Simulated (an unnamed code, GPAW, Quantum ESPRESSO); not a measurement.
# Monolayer MgCl2: surface electronic structure, part 7 of 9

Aim: the bands that angle-resolved photoemission would see on monolayer MgCl2, and the vacuum level.

unnamed code, Quantum ESPRESSO 7.5 and GPAW 26.7.0; DFT, LDA, plane-wave PAW, default files, scalar-relativistic (the session's first sound run).

So far. Step 2 (The crystal that the slab is cut from): At this lattice the functional leaves a pressure of -3.1 GPa, which narrows the bands against the functional's own equilibrium. Step 4 (Layer-resolved bands, DOS and potential): The largest force component on a free atom is 0.078 eV/Å. The relaxation held a dispersion term that this run leaves out, so the two needn't agree; the term doesn't enter the levels.

**9. The same cell in GPAW**

This step: DFT, LDA, PAW datasets of GPAW, plane waves, scalar-relativistic (GPAW 26.7.0).

GPAW, with its own PAW datasets and plane waves, is a further check on the main run's cell.

run.py

```python
import json
import numpy as np
from ase import Atoms
from ase.parallel import paropen
from gpaw import GPAW, PW, FermiDirac, Mixer, MixerDif, setup_paths

atoms = Atoms(['Cl', 'Cl', 'Mg', 'Mg', 'Cl', 'Cl'],
              cell=[[6.058625, 0.0, 0.0], [0.0, 3.454654, 0.0], [0.0, 0.0, 18.554065]],
              scaled_positions=[[0.25, -0.0, 0.595046], [0.75, 0.5, 0.560539], [0.5, 0.0, 0.5], [-0.0, 0.0, 0.5], [0.25, 0.5, 0.439461], [0.75, -0.0, 0.404954]],
              pbc=(True, True, True))
params = dict(mode=PW(420),
              xc='LDA',
              kpts={'size': (4, 8, 1), 'gamma': True},
              occupations=FermiDirac(0.02),
              nbands=-10,
              maxiter=200,
              txt='gs.txt',
              mixer=Mixer(0.05, 8, 80))
atoms.calc = calc = GPAW(**params)
atoms.get_potential_energy()
ef = calc.get_fermi_level()
nk, ns = len(calc.get_ibz_k_points()), calc.get_number_of_spins()
out = dict(free=atoms.get_potential_energy(force_consistent=True), ef=ef, nel=calc.get_number_of_electrons(), cell=atoms.cell[:], frac=atoms.get_scaled_positions(wrap=False),
           eig=[[calc.get_eigenvalues(k, s) for k in range(nk)] for s in range(ns)], forces=atoms.get_forces(apply_constraint=False))
out['v'] = calc.get_electrostatic_potential().mean(axis=(0, 1))
out['site_potential'] = calc.get_atomic_electrostatic_potentials()
dos = calc.dos(shift_fermi_level=False)
e = ef + np.arange(-30, 12, 0.05)
out['e'], out['dos'] = e - ef, dos.raw_dos(e, width=0.12)
kpts = [[0.5, 0.0, 0.0], [0.4375, 0.0, 0.0], [0.375, 0.0, 0.0], [0.3125, 0.0, 0.0], ..., [0.5, 0.03125, 0.0]]  # list cut here
bands = calc.fixed_density(kpts=kpts, symmetry='off', txt='bands.txt', convergence={'bands': -2})
out['band_e'] = [[bands.get_eigenvalues(k, s) for k in range(len(kpts))] for s in range(ns)]
bands.write('bands.gpw', mode='all')
with paropen('out.json', 'w') as f:
    json.dump(out, f, default=lambda a: a.tolist())
```

Launch:

```
OMP_NUM_THREADS=1 mpirun -n 4 gpaw python run.py > run.log
```

Log:

```text
__  _  _
 | _ |_)|_||  |
 |__||  | ||/\| - 26.7.0

units:  Angstrom and eV
cores:  4
OpenMP: True

Versions:

Paths:

Git-hashes:

OMP_NUM_THREADS: 1

Environment variables:
  GPAW_CPUPY:          False
  GPAW_DEBUG:          False
  GPAW_MPI_BACKEND:    cgpaw
  GPAW_MPI_OPTIONS:    None
  GPAW_NO_C_EXTENSION: False
  GPAW_NO_GPU_MPI:     False
  GPAW_TRACE:          False
  GPAW_USE_GPUS:       False

Input parameters:
  mode=PW(ecut=420.0),
  kpts=MonkhorstPack(size=(4, 8, 1), gamma=True),
  maxiter=200,
  mixer=Pulay(name='pulay', nmaxold=8, beta=0.05, weight=80, sigma=0.015, g_ss=None),
  nbands=-10,
  occupations=Occupations(name='fermi-dirac', width=0.02, fixmagmom=False),
  xc=XC(name='LDA')

Diagonalizing LCAO Hamiltonian
Converting LCAO to pw mode
   .--------------.
  /|              |
 * |              |
 | |              |
 | |              |
 | |              |
 | |              |
 | |              |
 | |              |
 | |              |
 | |              |
 | | Cl      Cl   |
 | |              |
 Mg|    Mg        |
 | |  Cl          |
 | |              |
 | |        Cl    |
 | |              |
 | |              |
 | |              |
 | |              |
 | |              |
 | |              |
 | .--------------.
 |/              /
 *--------------*

Atoms  # Å, Bohr magnetons
|   | symbol |        x |        y |         z |    initial magnetic moments |
|---|--------|----------|----------|-----------|-----------------------------|
| 0 |     Cl | 1.514656 | 0.000000 | 11.040522 | ( 0.0000,  0.0000,  0.0000) |
| 1 |     Cl | 4.543969 | 1.727327 | 10.400277 | ( 0.0000,  0.0000,  0.0000) |
| 2 |     Mg | 3.029313 | 0.000000 |  9.277033 | ( 0.0000,  0.0000,  0.0000) |
| 3 |     Mg | 0.000000 | 0.000000 |  9.277033 | ( 0.0000,  0.0000,  0.0000) |
| 4 |     Cl | 1.514656 | 1.727327 |  8.153788 | ( 0.0000,  0.0000,  0.0000) |
| 5 |     Cl | 4.543969 | 0.000000 |  7.513543 | ( 0.0000,  0.0000,  0.0000) |

Unit cell  # Å
| periodic |        x |        y |         z |   lengths |    angles |
|----------|----------|----------|-----------|-----------|-----------|
|      yes | 6.058625 | 0.000000 |  0.000000 |  6.058625 | 90.000000 |
|      yes | 0.000000 | 3.454654 |  0.000000 |  3.454654 | 90.000000 |
|      yes | 0.000000 | 0.000000 | 18.554065 | 18.554065 | 90.000000 |

Number of symmetries: 4
Symmetry operations  # r_c * U_cc + t_c -> r_c
|   | kind |            matrix            |
|---|------|------------------------------|
| 0 |  E   |  1, 0, 0,  0, 1, 0,  0, 0, 1 |
| 1 |  σ   |  1, 0, 0,  0,-1, 0,  0, 0, 1 |
| 2 |  C2  | -1, 0, 0,  0, 1, 0,  0, 0,-1 |
| 3 |  i   | -1, 0, 0,  0,-1, 0,  0, 0,-1 |

BZ-sampling:
  Number of BZ points: 32
  Number of IBZ points: 15

  Monkhorst-Pack size: [4, 8, 1]
  Monkhorst-Pack shift: [0.125, 0.0625, 0.0]

K-points  # in reciprocal-cell coordinates
|     |                                coordinates |     weight |
|-----|--------------------------------------------|------------|
|   0 | (  0.00000000,   0.00000000,   0.00000000) | 0.03125000 |
|   1 | (  0.00000000,   0.12500000,   0.00000000) | 0.06250000 |
|   2 | (  0.00000000,   0.25000000,   0.00000000) | 0.06250000 |
|   3 | (  0.00000000,   0.37500000,   0.00000000) | 0.06250000 |
|   4 | (  0.00000000,   0.50000000,   0.00000000) | 0.03125000 |
|   5 | (  0.25000000,   0.00000000,   0.00000000) | 0.06250000 |
|   6 | (  0.25000000,   0.12500000,   0.00000000) | 0.12500000 |
|   7 | (  0.25000000,   0.25000000,   0.00000000) | 0.12500000 |
|   8 | (  0.25000000,   0.37500000,   0.00000000) | 0.12500000 |
|   9 | (  0.25000000,   0.50000000,   0.00000000) | 0.06250000 |
| ... |                                            |            |
|  14 | (  0.50000000,   0.50000000,   0.00000000) | 0.03125000 |

Plane wave coefficients: 7608
Cutoff: 420.0 eV

Spin-components: 1 (collinear spins)
Bands:           34
Projectors:      30
Spin-degeneracy: 2
Datatype:        complex128

  Storage: CPU
  Wave functions: 61_991_520 bytes (15_497_880 per core)
  Projectors: 45_582_000 bytes (11_395_500 per core)

Parallelization:
  kpt:    4
  domain: 1
  band:   1

Density:
  Valence electrons: 48.0
  Components: 1
  Grid points: [30 18 90]
  Charge: 0.0  # |e|

Potential:
  Grid points: [30 18 90]

species:
  Cl:
    name:    Chlorine
    Z:       17.0
    valence: 7
    core:    10
    charge:  0.0  # [|e|]
    file:    Cl.LDA.gz
    compensation charges:
      type: gauss
      rc: 0.25  # [Å]
      lmax: 2
    cutoffs:
      filter: 1.40  # [Å]
      core: 1.49  # [Å]
    projectors
    | kind |    occ | energy [eV] | rcut [Å] |
    |------|--------|-------------|----------|
    |   3s |  2.000 |     -20.688 |    0.794 |
    |   3p |  5.000 |      -8.701 |    0.794 |
    |    s |        |       6.523 |    0.794 |
    |    p |        |      18.511 |    0.794 |
    |    d |        |       0.000 |    0.794 |

    Using partial waves for Cl as LCAO basis

  Mg:
    name:    Magnesium
    Z:       12.0
    valence: 10
    core:    2
    charge:  0.0  # [|e|]
    file:    Mg.LDA.gz
    compensation charges:
      type: gauss
      rc: 0.33  # [Å]
      lmax: 2
    cutoffs:
      filter: 1.86  # [Å]
      core: 0.54  # [Å]
    projectors
    | kind |    occ | energy [eV] | rcut [Å] |
    |------|--------|-------------|----------|
    |   2s |  2.000 |     -79.291 |    1.090 |
    |   3s |  2.000 |      -4.782 |    1.090 |
    |   2p |  6.000 |     -46.725 |    1.085 |
    |   3p |  0.000 |      -1.374 |    1.085 |
    |    d |        |       0.000 |    1.037 |

    Using partial waves for Mg as LCAO basis

Reference energy: -60930.978567  # eV

eigensolver:
  PPCG
  Converge bands: occupied
  niter=2

density mixing:
  Pulay-Mixer
  Linear mixing parameters: 0.05
  Old densities: 8
  Fourier metric: weight=80, sigma=0.015

occupation numbers:
  Fermi-Dirac:
    width: 0.0200  # eV

poisson solver:
  ecut: 3360.0  # eV

xc functional:
  name: None

convergence criteria:
- Maximum [total energy] change in last 3 cyles: 0.0005 eV / valence electron
- Maximum integral of absolute [dens]ity change: 0.0001 electrons / valence electron
- Maximum integral of absolute [eigenst]ate change: 4e-08 eV^2 / valence electron
maximum number of iterations: 200

SCF iterations
|iter     |      energy | eigst |  dens |
|---------|-------------|-------|-------|
|iter:   1|  -23.699093 | -0.15 |       |
|iter:   2|  -23.613176 | -1.35 | -1.29 |
|iter:   3|  -23.086252 | -1.36 | -1.32 |
|iter:   4|  -23.031080 | -1.90 | -1.59 |
|iter:   5|  -23.012383 | -1.99 | -1.71 |
|iter:   6|  -23.010474c| -2.66 | -2.13 |
|iter:   7|  -23.003140c| -3.13 | -2.23 |
|iter:   8|  -23.003249c| -3.85 | -2.85 |
|iter:   9|  -23.003063c| -4.22 | -2.92 |
|iter:  10|  -23.003081c| -4.52 | -3.45 |
|iter:  11|  -23.003053c| -4.88 | -3.52 |
|iter:  12|  -23.003053c| -5.35 | -4.06c|
|iter:  13|  -23.003053c| -5.65 | -4.16c|
|iter:  14|  -23.003053c| -5.99 | -4.40c|
|iter:  15|  -23.003053c| -6.28 | -4.96c|
|iter:  16|  -23.003053c| -6.61 | -4.90c|
|iter:  17|  -23.003053c| -6.91 | -5.49c|
|iter:  18|  -23.003053c| -7.23 | -5.65c|
|iter:  19|  -23.003053c| -7.46c| -5.71c|

Converged in 19 steps
Energy contributions relative to reference atoms: (reference = -60930.978567)

Energy contributions:
  Kinetic:          24.929653
  Coulomb:         -21.613886
  Zero:             -0.165173
  External:          0.000000
  Xc:              -26.153647
  Entropy:          -0.000000
  Spinorbit:         0.000000
  ----------------------------
  Free energy:     -23.003053
  Extrapolated:    -23.003053

dipole moment: (-8.761457, -35.869443, 0.000044)  # |e|*Ang

Fermi level: -2.261
Eigenvalues  # (at kpt = [0.000, 0.000, 0.000])
| band index |      eig [eV] | occ [0-2] |
|------------|---------------|-----------|
|          0 |       -78.210 |     2.000 |
|        ... |               |           |
|         16 |        -6.757 |     2.000 |
|         17 |        -6.494 |     2.000 |
|         18 |        -5.944 |     2.000 |
|         19 |        -5.804 |     2.000 |
|         20 |        -5.672 |     2.000 |
|         21 |        -5.646 |     2.000 |
|         22 |        -4.637 |     2.000 |
|         23 |        -4.444 |     2.000 |
|         24 |         0.158 |     0.000 |
|         25 |         1.155 |     0.000 |
|         26 |         1.702 |     0.000 |
|         27 |         1.896 |     0.000 |
|         28 |         2.623 |     0.000 |
|         29 |         2.736 |     0.000 |
|         30 |         3.479 |     0.000 |
|         31 |         3.581 |     0.000 |
|        ... |               |           |
|         33 |         4.733 |     0.000 |

Gap: 4.602 eV
Transition (v -> c):
  (s=0, k=0, n=23, [0.00, 0.00, 0.00]) -> (s=0, k=0, n=24, [0.00, 0.00, 0.00])
No difference between direct/indirect transitions

Forces  # eV/Ang
|        x |       y |        z |
|----------|---------|----------|
|  0.00001 | 0.00000 |  0.08418 |  # Cl   0
| -0.00001 | 0.00000 |  0.05513 |  # Cl   1
|  0.00000 | 0.00000 |  0.00000 |  # Mg   2
|  0.00000 | 0.00000 |  0.00000 |  # Mg   3
|  0.00001 | 0.00000 | -0.05513 |  # Cl   4
| -0.00001 | 0.00000 | -0.08418 |  # Cl   5

```

Numbers from this step:

```yaml
free_energy: -23.00 eV
fermi_energy: -2.261 eV
gap_on_the_k_mesh: 4.602 eV
ionisation_potential_upper_face: 7.519 eV
upper_vacuum_level_less_the_lowest_empty_level_kohn_sham_affinity: 2.917 eV
ionisation_potential_lower_face: 7.519 eV
```

A(k,E), total over k along the path and E. Zero: valence-band maximum.

Ten even steps from '_' (0.0 eV⁻¹) to '@' (6.8 eV⁻¹), each cell a mean:
```
::==++========++++++==----==----::==::::::..____::++++==::..
----==--::::::--::....::::......----------====++++--::..::--
::......::--==--..----::::::..::..__::::::--====::..::----::
..::--......____::______________..::::::::..______________..
______::........____________________________________________
____________________________________________________________
____________________________________________________________
____________________________________________________________
____________________________________________________________
____________________________________________________________
____________________________________________________________
____________________________________________________________
--------------..________________________________________::--
____........::====::____________________________..------::__
========**####******++==--::::::::--==****++++====::::--====
..--==++----::::--==##%%@@%%@@@@@@@@@@##%%%%##@@%%%%**++==..
%%##++========--________..======++++++++++++====..____..++@@
--====::....::--++++++++**++====--..__________..--==**%%==--
__....::------::------....::::::--==--::--::::--====::______
==--::::::::::::::--====--..______....::::::..::====--==++++
____..::::..::::::..__..::::::::--::::----====--____________
____________________________....::::::....__________________
```
Columns: k along the path (Å⁻¹) from 0 to 2.86 (not evenly spaced); rows upwards: E (eV) from -5.52 to 7.39.

Peaks of A(k,E) at the labelled points: for each region the eleven nearest the zero at most, each over 6 % of that point's highest, and the highest may be left out; weight and spread sum the levels within three half widths or 0.3 eV, so near peaks share levels. Peaks of the spectral function, the first 40 of 113 rows:

```csv
point,weight on,E (eV),A (1/eV),weight near the peak,rms spread of levels (eV)
X,total,-4.04,12.77,2,0
X,total,-3.02,12.48,2,0
X,total,-2.18,22.37,4,0.019
X,total,-1.36,12.86,2,0
X,total,-0.16,12.59,2,0
X,total,5.72,12.56,2,0
X,total,6.8,12.71,2,0
X,top,-4.04,2.917,0.456,0
X,top,-3.02,3.214,0.514,0
X,top,-2.2,6.35,1.122,0.018
X,top,-1.36,4.217,0.656,0
X,top,-0.16,5.447,0.866,0
X,top,5.72,2.243,0.356,0
X,top,6.8,2.629,0.412,0
X,middle,-4.04,3.376,0.53,0
X,middle,-3.02,2.499,0.402,0
X,middle,-2.16,2.28,0.393,0.016
X,middle,-1.36,1.662,0.259,0
X,middle,5.72,4.098,0.653,0
X,middle,6.8,4.56,0.721,0
Γ,total,-3.96,6.351,1,0
Γ,total,-3.46,6.404,1,0
Γ,total,-3.12,6.393,1,0
Γ,total,-2.32,6.666,2,0.132
Γ,total,-2.06,6.628,2,0.132
Γ,total,-1.5,7.589,4,0.119
Γ,total,-1.36,8.55,4,0.119
Γ,total,-1.22,12.86,4,0.119
Γ,total,-0.2,6.775,2,0.097
Γ,total,0,6.789,2,0.097
Γ,total,4.6,6.404,1,0
Γ,top,-3.96,1.706,0.269,0
Γ,top,-3.46,1.731,0.271,0
Γ,top,-3.12,1.721,0.27,0
Γ,top,-2.32,1.143,0.332,0.132
Γ,top,-2.06,1.107,0.332,0.132
Γ,top,-1.5,2.34,1.273,0.119
Γ,top,-1.36,2.62,1.273,0.119
Γ,top,-1.22,4.219,1.273,0.119
Γ,top,-0.2,2.845,0.835,0.097
```

From the valence-band maximum. The planar mean, electrostatic potential by z:

z (Å), planar mean, electrostatic potential (eV) and a bar from the least value:
```
      0.0       7.52 ##############################
      0.5       7.52 ##############################
      1.0       7.52 ##############################
      1.5       7.52 ##############################
      2.0       7.52 ##############################
      2.5       7.52 ##############################
      3.0       7.52 ##############################
      3.5       7.52 ##############################
      4.0       7.52 ##############################
      4.5       7.52 ##############################
      5.0       7.51 ##############################
      5.5       7.49 ##############################
      6.0       7.38 ##############################
      6.5       6.75 ############################
      7.0       3.39 ######################
      7.5      -5.09 ####
      8.0      -6.93 
      8.5      -4.08 ######
      9.0      -5.06 ####
      9.5      -5.54 ###
     10.0      -3.63 #######
     10.5      -7.15 
     11.0      -5.54 ###
     11.5       2.61 ####################
     12.0       6.58 ############################
     12.5       7.35 ##############################
     13.0       7.49 ##############################
     13.5       7.51 ##############################
     14.0       7.52 ##############################
     14.5       7.52 ##############################
     15.0       7.52 ##############################
     15.5       7.52 ##############################
     16.0       7.52 ##############################
     16.5       7.52 ##############################
     17.0       7.52 ##############################
     17.5       7.52 ##############################
     18.0       7.52 ##############################
```

The DOS has structure finer than the step of the table below, so its rows give means over 0.5 eV, whole bins alone (the curve runs from -16.2 to 7.98 eV). Peaks (eV: height): -14.42: 7.05, -13.22: 13.1, -4.02: 5.29, -3.12: 6.04, -1.42: 13.2, -0.42: 4.13, 6.28: 6.17.

Table of DOS by E, zero at the valence-band maximum; means over each step:

| E (eV) | DOS (states/eV/cell) |
| --- | --- |
| -15.5 | 2.8e-4 |
| -15.0 | 1.28 |
| -14.5 | 5.57 |
| -14.0 | 1.15 |
| -13.5 | 4.34 |
| -13.0 | 3.66 |
| -12.5 | 6.0e-5 |
| -12.0 | 0 |
| -11.5 | 0 |
| -11.0 | 0 |
| -10.5 | 0 |
| -10.0 | 0 |
| -9.5 | 0 |
| -9.0 | 0 |
| -8.5 | 0 |
| -8.0 | 0 |
| -7.5 | 0 |
| -7.0 | 0 |
| -6.5 | 0 |
| -6.0 | 0 |
| -5.5 | 0.00531 |
| -5.0 | 1.47 |
| -4.5 | 3.09 |
| -4.0 | 4.61 |
| -3.5 | 4.01 |
| -3.0 | 5.33 |
| -2.5 | 4.57 |
| -2.0 | 6.02 |
| -1.5 | 11.5 |
| -1.0 | 4.14 |
| -0.5 | 2.22 |
| 0.0 | 0.999 |
| 0.5 | 0.00136 |
| 1.0 | 0 |
| 1.5 | 0 |
| 2.0 | 0 |
| 2.5 | 0 |
| 3.0 | 0 |
| 3.5 | 0 |
| 4.0 | 0 |
| 4.5 | 0.115 |
| 5.0 | 0.477 |
| 5.5 | 1.84 |
| 6.0 | 3.96 |
| 6.5 | 3.78 |
| 7.0 | 5.45 |
| 7.5 | 5.79 |

Levels are drawn here with a half width of 0.05 eV, so heights of A(k,E) don't compare between steps with other widths.

(Part 7 of 9 ends here.)

[Logs are printed without paths, hosts, clocks, repeated set-up lines and the standing remarks that a program may print on its own settings, such as how far it seeks lower states.]

[Hosts, paths, dates, database ids (printed as entryN), source tags and the programs' standing remarks are cut or masked in the printed files.]

[Maps of the electrostatic potential energy from the unnamed code leave out the sawtooth potential of an applied field or a dipole correction, so their vacuum need not be flat; work functions include it.]
